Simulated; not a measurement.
# A hole started on one V atom in VClO (Pmmn)

Question: is an added hole in VClO (Pmmn) a free carrier or a small polaron? The trial puts it on one V atom. The model is a cell of 48 host atoms; several levels of theory are compared, with their cost.

Program: an electronic-structure code. Level of theory: plane-wave PAW DFT, PBEsol+U; relaxation of all atoms of a supercell at fixed charge in a uniform background; PAW set soft_1. Results are calculated unless marked as measured.

Report form: the programs' logs are mostly left out.

## (1) Set-up

The cell holds 48 atoms: 16 V, 16 Cl and 16 O. Cell: a = 10.077 Å, b = 10.077 Å, c = 8.349 Å, α = 90.0°, β = 90.0°, γ = 82.7°. It derives from VClO (space group Pmmn). Nearest the centre at fractional (0.375, 0.625, 0.110): V14 at 0.00 Å, O47 at 1.88 Å, O24 at 1.88 Å, O22 at 1.99 Å, O45 at 1.99 Å, Cl20 at 2.38 Å, Cl43 at 2.38 Å, V15 at 3.12 Å. The cell carries charge +1.

Screening for the image-charge correction: ε∞ = (4.61, 3.97, 3.24), ε0 = (9.13, 9.05, 3.93), from a response run on this crystal (DFPT, PBEsol+U) at that run's own cell.

The cell's shortest repeat is 8.3 Å.

The centre named in tables marks the trial (one V atom), and distances without another origin count from it. The distances above are those of the displaced start. The host is magnetic; its moments were started antiferromagnetic in the unit cell, high spin, and no other order was tried. Moments below are changes from the cell without the carrier.

## (2) Relaxation with the hole, PBEsol+U (5 eV)

A Hubbard term on the orbitals that would hold the carrier penalises fractional filling; its size is not known beforehand, so several values are tried from the same distorted start. U acts on V d 5.0 eV, through orthogonalised atomic orbitals. A carrier doesn't trap itself from the perfect lattice, where equivalent sites compete, so the atoms around the trial site start displaced and the site's starting moment is changed by the carrier's spin. The total moment is locked to the host's, changed by one carrier.

Input file qp1_M-1_trap.U5relax/input.yaml:

```yaml
crystal:
  lattice:
    - [6.65694836, 7.56533007, 0.0]
    - [-6.65694836, 7.56533007, 0.0]
    - [0.0, 0.0, 8.3486129]
  atoms:
    - { symbol: V, position: [0.125, 0.375, 0.109837], spin: 2.0 }
    - { symbol: V, position: [0.375, 0.125, 0.109837], spin: 2.0 }
    - { symbol: V, position: [0.125, 0.125, 0.890163], spin: -2.0 }
    - { symbol: V, position: [0.375, 0.375, 0.890163], spin: -2.0 }
    - { symbol: Cl, position: [0.0, 0.25, 0.686395] }
    - { symbol: Cl, position: [0.25, 0.0, 0.686395] }
    - { symbol: Cl, position: [0.0, 0.0, 0.313605] }
    - { symbol: Cl, position: [0.25, 0.25, 0.313605] }
    - { symbol: O, position: [0.0, 0.0, 0.959243] }
    - { symbol: O, position: [0.25, 0.25, 0.959243] }
    - { symbol: O, position: [0.0, 0.25, 0.040757] }
    - { symbol: O, position: [0.25, 0.0, 0.040757] }
    - { symbol: V, position: [0.125, 0.875, 0.109837], spin: 2.0 }
    - { symbol: V, position: [0.375, 0.625, 0.109837], spin: 1.0 }
    - { symbol: V, position: [0.125, 0.625, 0.890163], spin: -2.0 }
    - { symbol: V, position: [0.375, 0.875, 0.890163], spin: -2.0 }
    - { symbol: Cl, position: [0.0, 0.75, 0.686395] }
    - { symbol: Cl, position: [0.25, 0.5, 0.686395] }
    - { symbol: Cl, position: [0.0, 0.5, 0.313605] }
    - { symbol: Cl, position: [0.25, 0.75, 0.313605] }
    - { symbol: O, position: [0.0, 0.5, 0.959243] }
    - { symbol: O, position: [0.256009, 0.743991, 0.96655] }
    - { symbol: O, position: [0.0, 0.75, 0.040757] }
    - { symbol: O, position: [0.256345, 0.506345, 0.04435] }
    - { symbol: V, position: [0.625, 0.375, 0.109837], spin: 2.0 }
    - { symbol: V, position: [0.875, 0.125, 0.109837], spin: 2.0 }
    - { symbol: V, position: [0.625, 0.125, 0.890163], spin: -2.0 }
    - { symbol: V, position: [0.875, 0.375, 0.890163], spin: -2.0 }
    - { symbol: Cl, position: [0.5, 0.25, 0.686395] }
    - { symbol: Cl, position: [0.75, 0.0, 0.686395] }
    - { symbol: Cl, position: [0.5, 0.0, 0.313605] }
    - { symbol: Cl, position: [0.75, 0.25, 0.313605] }
    - { symbol: O, position: [0.5, 0.0, 0.959243] }
    - { symbol: O, position: [0.75, 0.25, 0.959243] }
    - { symbol: O, position: [0.5, 0.25, 0.040757] }
    - { symbol: O, position: [0.75, 0.0, 0.040757] }
    - { symbol: V, position: [0.625, 0.875, 0.109837], spin: 2.0 }
    - { symbol: V, position: [0.875, 0.625, 0.109837], spin: 2.0 }
    - { symbol: V, position: [0.625, 0.625, 0.890163], spin: -2.0 }
    - { symbol: V, position: [0.875, 0.875, 0.890163], spin: -2.0 }
    - { symbol: Cl, position: [0.5, 0.75, 0.686395] }
    - { symbol: Cl, position: [0.75, 0.5, 0.686395] }
    - { symbol: Cl, position: [0.5, 0.5, 0.313605] }
    - { symbol: Cl, position: [0.75, 0.75, 0.313605] }
    - { symbol: O, position: [0.493991, 0.506009, 0.96655] }
    - { symbol: O, position: [0.75, 0.75, 0.959243] }
    - { symbol: O, position: [0.493655, 0.743655, 0.04435] }
    - { symbol: O, position: [0.75, 0.5, 0.040757] }
  host:
    repeats: [2, 2, 1]
    atoms:
      - { symbol: V, position: [0.25, 0.75, 0.109837], spin: 2.0 }
      - { symbol: V, position: [0.75, 0.25, 0.109837], spin: 2.0 }
      # ... 10 more atoms of the perfect host
total_charge: 1
basis:
  ecutwfc: 420
  xc_grid: 2
hamiltonian:
  xc: pbesol
  hubbard:
    sites: [{ species: V, l: d, u_eff: 5.0 }]
    projectors: ortho-atomic
  pseudopotentials: { kind: paw, paw: { folder: soft_1 }, xc_functional: pbe }
kpoints:
  mp_grid: { grid: [1, 1, 1] }
magnetization:
  spin_polarized: true
  initial_magnetization: -1
  spin_locking: { lock_magnetization: hard }
scf:
  occupations: { method: fixed }
  max_iter: 80
output:
  forces: true
  charged_corrections:
    epsilon: [4.61, 3.97, 3.24]
    static_epsilon: [9.13, 9.05, 3.93]
    defect_position: [0.375, 0.625, 0.109837]
relax:
  f_tol: 0.025
  max_steps: 60
  random_displacement: { amplitude: 0.02, seed: 6396 }
checkpoint:
  write: "../qp1_M-1_trap.U5relax.run"
  compress: false
  write_wavefunctions: true
  write_every: 100000
```

Command:

```sh
> dft run input.yaml --threads 4 --pin off --max-ram 9420MiB --backend cpu --events-out ev --progress --plain --runs-dir out
```

It took 2.8 min on 4 threads of Arm Neoverse V1, shared host; peak memory 1.6 GiB; 11 min of CPU time.

The steps of the relaxation:

| step | energy less that of the first step (eV) | largest force component (eV/Å) |
| --- | --- | --- |
| 1 | 0.0000 | 0.8114 |
| 2 | -0.2255 | 0.3210 |
| 3 | 0.3419 | 2.5775 |
| 4 | -0.2905 | 0.1052 |
| 5 | -0.2933 | 0.0617 |
| 6 | -0.2939 | 0.0272 |
| 7 | -0.2941 | 0.0168 |

Relaxation step 3 was tried and not accepted.

The atoms that moved most (Å, from the sites as typed, ahead of the random displacement):

| atom | dx | dy | dz | length |
| --- | --- | --- | --- | --- |
| O45 | 0.063 | 0.000 | -0.078 | 0.100 |
| O22 | -0.063 | 0.000 | -0.078 | 0.100 |
| Cl20 | 0.076 | -0.003 | -0.060 | 0.097 |
| Cl43 | -0.077 | -0.003 | -0.060 | 0.097 |
| V14 | 0.000 | 0.001 | -0.072 | 0.072 |
| O47 | 0.000 | 0.011 | 0.044 | 0.045 |
| O24 | 0.000 | -0.012 | 0.041 | 0.042 |
| V16 | -0.025 | 0.010 | -0.023 | 0.035 |

The moves above count from the input, in which the atoms at the trial site were already displaced.

The atoms nearest to the centre after the run:

| atom | distance (Å) |
| --- | --- |
| V14 | 0.071 |
| O47 | 1.875 |
| O24 | 1.877 |
| O45 | 2.081 |
| O22 | 2.082 |
| Cl43 | 2.284 |
| Cl20 | 2.285 |
| V39 | 3.148 |
| V4 | 3.148 |
| V15 | 3.149 |
| V16 | 3.149 |

Largest changes of the moments: -0.72 μB on V14, -0.03 μB on O47 and -0.03 μB on O24. The sizes of all changes add to about 0.9 μB, shared by 1.6 atoms in effect, 89 % of it within 3.2 Å of the largest: the carrier is localised at or next to the trial site.

## (3) The states that it is compared with

Its energy has a meaning only beside the cell without the carrier and the carrier left in the undistorted cell, under the same functional.

Times on 4 threads of Arm Neoverse V1, shared host:

| charge | start | kind | largest change of a moment (μB) | time |
| --- | --- | --- | --- | --- |
| 0 | ideal sites | relaxation | - | 39 s |
| +1 | the relaxed neutral cell | single point | 0.05 | 41 s |

Distances from V14, which holds the largest moment, without and with the hole:

| atom | without (Å) | with (Å) | change (Å) |
| --- | --- | --- | --- |
| O47 | 1.98 | 1.86 | -0.12 |
| O24 | 1.98 | 1.86 | -0.12 |
| O22 | 2.09 | 2.04 | -0.05 |
| O45 | 2.09 | 2.04 | -0.05 |
| Cl20 | 2.39 | 2.34 | -0.05 |
| Cl43 | 2.39 | 2.34 | -0.05 |

Among the unlike neighbours of V14, the distance changes most, or as much as any, to O47, from 1.98 to 1.86 Å.

## (4) States in the gap, PBEsol+U (5 eV)

A single point on the relaxed atoms asks for the levels and how far each is spread.

Input file qp1_M-1_trap.U5/input.yaml:

```yaml
crystal:
  lattice:
    - [6.65694836, 7.56533007, 0.0]
    - [-6.65694836, 7.56533007, 0.0]
    - [0.0, 0.0, 8.3486129]
  atoms:
    - { symbol: V, position: [0.124639, 0.374801, 0.113641], spin: 2.0 }
    - { symbol: V, position: [0.374925, 0.125053, 0.112986], spin: 2.0 }
    - { symbol: V, position: [0.124567, 0.126074, 0.890226], spin: -2.0 }
    - { symbol: V, position: [0.376009, 0.37259, 0.887512], spin: -2.0 }
    - { symbol: Cl, position: [0.000465, 0.250601, 0.685823] }
    - { symbol: Cl, position: [0.250369, 0.00126, 0.684917] }
    - { symbol: Cl, position: [0.001458, -0.001436, 0.316057] }
    - { symbol: Cl, position: [0.251146, 0.251169, 0.317143] }
    - { symbol: O, position: [-0.000798, 0.000762, 0.960537] }
    - { symbol: O, position: [0.249882, 0.252374, 0.962279] }
    - { symbol: O, position: [0.000634, 0.250784, 0.042998] }
    - { symbol: O, position: [0.249552, 0.000262, 0.039964] }
    - { symbol: V, position: [0.12369, 0.876248, 0.110117], spin: 2.0 }
    - { symbol: V, position: [0.374979, 0.62514, 0.101348], spin: 1.0 }
    - { symbol: V, position: [0.122447, 0.626167, 0.887523], spin: -2.0 }
    - { symbol: V, position: [0.373752, 0.877586, 0.887518], spin: -2.0 }
    - { symbol: Cl, position: [-0.001263, 0.749693, 0.684929] }
    - { symbol: Cl, position: [0.248927, 0.499054, 0.687375] }
    - { symbol: Cl, position: [0.001033, 0.501285, 0.317178] }
    - { symbol: Cl, position: [0.255453, 0.744115, 0.306552] }
    - { symbol: O, position: [0.002221, 0.500049, 0.9623] }
    - { symbol: O, position: [0.251221, 0.748778, 0.957391] }
    - { symbol: O, position: [-0.0003, 0.750405, 0.03994] }
    - { symbol: O, position: [0.255441, 0.505611, 0.049366] }
    - { symbol: V, position: [0.626104, 0.373849, 0.110097], spin: 2.0 }
    - { symbol: V, position: [0.874924, 0.125078, 0.112373], spin: 2.0 }
    - { symbol: V, position: [0.625243, 0.12406, 0.890189], spin: -2.0 }
    - { symbol: V, position: [0.875917, 0.374741, 0.89023], spin: -2.0 }
    - { symbol: Cl, position: [0.499507, 0.248852, 0.684891] }
    - { symbol: Cl, position: [0.749353, -0.000498, 0.685838] }
    - { symbol: Cl, position: [0.498614, -0.001087, 0.317193] }
    - { symbol: Cl, position: [0.748409, 0.251598, 0.316053] }
    - { symbol: O, position: [0.499964, -0.002311, 0.962325] }
    - { symbol: O, position: [0.750616, 0.249349, 0.960527] }
    - { symbol: O, position: [0.500249, 0.249846, 0.039928] }
    - { symbol: O, position: [0.74921, -0.000644, 0.043019] }
    - { symbol: V, position: [0.625264, 0.875422, 0.113698], spin: 2.0 }
    - { symbol: V, position: [0.874917, 0.625051, 0.113004], spin: 2.0 }
    - { symbol: V, position: [0.627431, 0.623886, 0.887529], spin: -2.0 }
    - { symbol: V, position: [0.873912, 0.87538, 0.890209], spin: -2.0 }
    - { symbol: Cl, position: [0.500888, 0.751035, 0.687516] }
    - { symbol: Cl, position: [0.75112, 0.500534, 0.684911] }
    - { symbol: Cl, position: [0.493928, 0.505568, 0.306568] }
    - { symbol: Cl, position: [0.748815, 0.748798, 0.317183] }
    - { symbol: O, position: [0.498618, 0.501369, 0.957383] }
    - { symbol: O, position: [0.747554, 0.750087, 0.96236] }
    - { symbol: O, position: [0.4943, 0.744439, 0.049751] }
    - { symbol: O, position: [0.750118, 0.499701, 0.039987] }
  host:
    repeats: [2, 2, 1]
    atoms:
      - { symbol: V, position: [0.25, 0.75, 0.109837], spin: 2.0 }
      - { symbol: V, position: [0.75, 0.25, 0.109837], spin: 2.0 }
      # ... 10 more atoms of the perfect host
total_charge: 1
basis:
  ecutwfc: 420
  xc_grid: 2
hamiltonian:
  xc: pbesol
  hubbard:
    sites: [{ species: V, l: d, u_eff: 5.0 }]
    projectors: ortho-atomic
  pseudopotentials: { kind: paw, paw: { folder: soft_1 }, xc_functional: pbe }
kpoints:
  mp_grid: { grid: [1, 1, 1] }
magnetization:
  spin_polarized: true
  initial_magnetization: -1
  spin_locking: { lock_magnetization: hard }
scf:
  occupations: { method: fixed }
  max_iter: 80
output:
  forces: true
  charged_corrections:
    epsilon: [4.61, 3.97, 3.24]
    static_epsilon: [9.13, 9.05, 3.93]
    defect_position: [0.375, 0.625, 0.109837]
  eigenvalues: true
  eigenstates: { localisation: true }
  populations: true
  efg: {}
  write_density: true
  write_potential: true
  volumetric_format: npy
checkpoint:
  read: "../qp1_M-1_trap.U5relax.run"
  write: "../qp1_M-1_trap.U5.run"
  compress: false
  write_wavefunctions: true
  write_every: 100000
```

It took 18 s on 4 threads; peak memory 1.4 GiB.

States next to the filling edge at the first k-point, on the run's own zero (eigenstates.tsv). The participation number counts the atoms that a state is spread over, of 48; bands count from 0.

| spin | band | energy (eV) | occupation | participation | largest share on | share |
| --- | --- | --- | --- | --- | --- | --- |
| down | 202 | 4.425 | 1.00 | 27.0 | V40 | 0.06 |
| down | 203 | 4.472 | 1.00 | 28.2 | V15 | 0.05 |
| down | 204 | 4.499 | 1.00 | 26.6 | V40 | 0.06 |
| down | 205 | 4.554 | 1.00 | 20.1 | V3 | 0.08 |
| down | 206 | 4.792 | 1.00 | 20.4 | V3 | 0.08 |
| down | 207 | 4.811 | 1.00 | 14.1 | Cl30 | 0.10 |
| down | 208 | 7.346 | 0.00 | 1.7 | V14 | 0.77 |
| down | 209 | 7.380 | 0.00 | 9.9 | V39 | 0.14 |
| down | 210 | 7.391 | 0.00 | 2.1 | V14 | 0.69 |
| down | 211 | 7.654 | 0.00 | 7.4 | V39 | 0.18 |
| down | 212 | 7.674 | 0.00 | 10.3 | V16 | 0.13 |
| up | 201 | 4.415 | 1.00 | 16.4 | V26 | 0.17 |
| up | 202 | 4.417 | 1.00 | 17.1 | V25 | 0.13 |
| up | 203 | 4.473 | 1.00 | 16.6 | V1 | 0.13 |
| up | 204 | 4.555 | 1.00 | 14.6 | V26 | 0.18 |
| up | 205 | 4.686 | 1.00 | 13.2 | V13 | 0.13 |
| up | 206 | 4.805 | 1.00 | 12.4 | V2 | 0.11 |
| up | 207 | 6.450 | 0.00 | 1.7 | V14 | 0.76 |
| up | 208 | 6.620 | 0.00 | 1.9 | V14 | 0.72 |
| up | 209 | 7.434 | 0.00 | 4.8 | V37 | 0.30 |
| up | 210 | 7.462 | 0.00 | 9.1 | V26 | 0.20 |
| up | 211 | 7.665 | 0.00 | 3.7 | V25 | 0.36 |

Under PBEsol+U (5 eV) at the zone centre alone, the highest filled state is spin down, spread over 14 of 48 atoms, and the lowest empty one, 1.64 eV above it, is spin up, spread over 2 of 48 atoms.

Löwdin populations of the atoms near the centre, and their excess over far atoms of the same element, which can also hold differences between inequivalent host sites (the log counts sites from 0):

| atom | distance from the centre (Å) | electrons | excess |
| --- | --- | --- | --- |
| V14 | 0.07 | 11.519 | -0.089 |
| O47 | 1.87 | 6.810 | -0.048 |
| O24 | 1.88 | 6.811 | -0.046 |
| O45 | 2.08 | 6.843 | -0.014 |
| O22 | 2.08 | 6.843 | -0.014 |
| Cl43 | 2.28 | 7.298 | -0.062 |
| Cl20 | 2.29 | 7.298 | -0.062 |
| V39 | 3.15 | 11.615 | 0.008 |

Spin density in the ab plane at fractional z = 0.110, through the centre, with atoms of V within 0.45 Å of it.

Values in e/Å³, 13 rows by 16 columns, each cell a mean:
```
0.1 0.4 0.3 0.0 0.0 0.0 0.0 0.0 0.1 0.4 0.3 0.0 0.0 0.0 0.0 0.0
0.2 1.1 1.4 0.4 0.0 0.0 0.0 0.0 0.2 1.1 1.5 0.4 0.0 0.0 0.0 0.0
0.0 0.2 0.5 0.1 0.0 0.0 0.0 0.0 0.0 0.1 0.5 0.1 0.0 0.0 0.0 0.0
0.0 0.0 0.0 0.0 0.0 0.1 0.0 0.0 0.0 0.0 0.0 0.0 0.0 0.2 0.2 0.0
0.0 0.0 0.0 0.0 0.1 0.6 0.6 0.1 0.0 0.0 0.0 0.0 0.2 1.1 1.2 0.3
0.0 0.0 0.0 0.0 0.0 0.1 0.4 0.2 0.0 0.0 0.0 0.0 0.0 0.3 0.9 0.2
0.0 0.1 0.1 0.0 0.0 0.0 0.0 0.0 0.0 0.1 0.1 0.0 0.0 0.0 0.1 0.0
0.2 1.0 0.9 0.1 0.0 0.0 0.0 0.0 0.2 0.9 0.9 0.1 0.0 0.0 0.0 0.0
0.1 0.6 1.2 0.3 0.0 0.0 0.0 0.0 0.1 0.5 1.3 0.3 0.0 0.0 0.0 0.0
0.0 0.0 0.1 0.0 0.0 0.1 0.0 0.0 0.0 0.0 0.1 0.0 0.0 0.1 0.0 0.0
0.0 0.0 0.0 0.0 0.1 0.7 0.6 0.0 0.0 0.0 0.0 0.0 0.1 0.7 0.6 0.0
0.0 0.0 0.0 0.0 0.1 0.9 1.5 0.4 0.0 0.0 0.0 0.0 0.1 0.9 1.5 0.4
0.0 0.0 0.0 0.0 0.0 0.1 0.3 0.1 0.0 0.0 0.0 0.0 0.0 0.1 0.3 0.1
```
Columns run along a (10.1 Å), rows up along b (10.1 Å). Atoms in or near the plane, at fractional coordinates: V at (0.12, 0.37), V at (0.37, 0.13), V at (0.12, 0.88), V at (0.37, 0.63), V at (0.63, 0.37), V at (0.87, 0.13), V at (0.63, 0.88), V at (0.87, 0.63).

Electrostatic potential energy in the ab plane at fractional z = 0.110, through the centre, with atoms of V within 0.45 Å of it. With pseudopotentials it is smooth inside the atoms' cores, unlike the true potential.

Ten even steps from '_' (-36 eV) to '@' (10 eV), each cell a mean:
```
@@%%**++**%%##**%%@@@@@@@@@@@@%%****##%%**++%%@@@@@@@@@@
%%++..__..==%%@@@@@@@@@@@@@@%%++..__..==%%@@@@@@@@@@@@@@
%%--______..##@@@@@@@@@@@@@@%%==______..**@@@@@@@@@@@@@@
%%++______..##@@@@@@@@@@@@@@%%++______..**@@@@@@@@@@@@@@
%%##++----++%%@@@@@@@@@@@@%%####++::--++%%@@@@@@@@@@@@%%
++##%%%%%%%%@@@@@@@@@@@@##====##%%%%%%%%@@@@@@@@@@@@%%**
**%%@@@@@@@@@@@@%%**++**##====##@@@@@@@@@@@@%%****##%%##
@@@@@@@@@@@@@@%%++..____==##%%@@@@@@@@@@@@%%++..__..==%%
@@@@@@@@@@@@@@%%--______..**@@@@@@@@@@@@@@%%--______..**
@@@@@@@@@@@@@@%%++______..**@@@@@@@@@@@@@@%%++______..**
@@@@@@@@@@@@##**##++::::++%%@@@@@@@@@@@@%%%%%%++----++%%
@@@@@@@@@@%%==--++%%%%%%%%@@@@@@@@@@@@%%**++##%%%%%%%%@@
@@%%******%%**++##@@@@@@@@@@@@%%##**##%%##**%%@@@@@@@@@@
%%++..__..==%%@@@@@@@@@@@@@@%%**..__..==%%@@@@@@@@@@@@@@
%%--______..##@@@@@@@@@@@@@@%%==______..**@@@@@@@@@@@@@@
%%++______..##@@@@@@@@@@@@@@%%++______..**@@@@@@@@@@@@@@
####++::::++%%@@@@@@@@@@@@%%%%%%++::::++%%@@@@@@@@@@@@%%
==##%%%%%%%%@@@@@@@@@@@@%%**++##%%%%%%%%@@@@@@@@@@@@%%++
++%%@@@@@@@@@@@@%%******%%##**%%@@@@@@@@@@@@%%******%%##
@@@@@@@@@@@@@@%%++..__..==%%@@@@@@@@@@@@@@%%++..__..==%%
@@@@@@@@@@@@@@%%==______..**@@@@@@@@@@@@@@%%==______..**
@@@@@@@@@@@@@@%%++______..**@@@@@@@@@@@@@@%%++______..**
@@@@@@@@@@@@%%%%##++::::++%%@@@@@@@@@@@@%%%%%%++::::++%%
@@@@@@@@@@@@++++##%%%%%%%%@@@@@@@@@@@@%%++==##%%%%%%%%@@
```
Columns run along a (10.1 Å; values clipped at the 3rd and 97th percentile), rows up along b (10.1 Å). Atoms in or near the plane, at fractional coordinates: V at (0.12, 0.37), V at (0.37, 0.13), V at (0.12, 0.88), V at (0.37, 0.63), V at (0.63, 0.37), V at (0.87, 0.13), V at (0.63, 0.88), V at (0.87, 0.63).

Valence density in the ab plane at fractional z = 0.110, through the centre, with atoms of V within 0.45 Å of it. It is the smooth field of the valence electrons, not physical close to the nuclei.

Values in e/Å³, 13 rows by 16 columns, each cell a mean:
```
 0  2  2  1  1  0  0  0  0  2  2  1  1  0  0  0
 1  7 10  1  0  0  0  0  0  7 10  1  0  0  0  0
 1  1  2  0  0  0  0  1  1  1  2  0  0  0  0  1
 1  0  0  0  0  1  1  1  2  0  0  0  0  1  1  1
 0  0  0  0  0  6  8  1  0  0  0  0  0  6  9  1
 0  0  0  1  1  2  4  1  0  0  0  0  1  2  4  1
 0  0  0  1  2  0  0  0  0  0  0  1  1  0  0  0
 0  5  6  1  0  0  0  0  0  5  6  1  0  0  0  0
 1  4  7  1  0  0  0  0  0  4  7  1  0  0  0  0
 2  0  0  0  0  0  0  1  1  0  0  0  0  0  0  1
 1  0  0  0  0  3  4  1  1  0  0  0  0  3  4  1
 0  0  0  0  0  6  9  1  0  0  0  0  0  6  9  1
 0  0  0  1  1  1  1  0  0  0  0  1  1  1  1  0
```
Columns run along a (10.1 Å), rows up along b (10.1 Å). Atoms in or near the plane, at fractional coordinates: V at (0.12, 0.37), V at (0.37, 0.13), V at (0.12, 0.88), V at (0.37, 0.63), V at (0.63, 0.37), V at (0.87, 0.13), V at (0.63, 0.88), V at (0.87, 0.63).

Uncorrected and at zero smearing, the relaxed cell lies 0.36 eV below the carrier in the undistorted cell.

(Continued in part 2 of 2.)

[Logs are printed without paths, hosts, clocks, repeated set-up lines and the standing remarks that a program may print on its own settings, such as how far it seeks lower states.]

[Hosts, paths, dates, database ids (printed as entryN), source tags and the programs' standing remarks are cut or masked in the printed files.]

[For some hosts the program warned that the k-mesh of the response run may be too coarse for force constants and the static dielectric constant; such warnings are not shown here.]
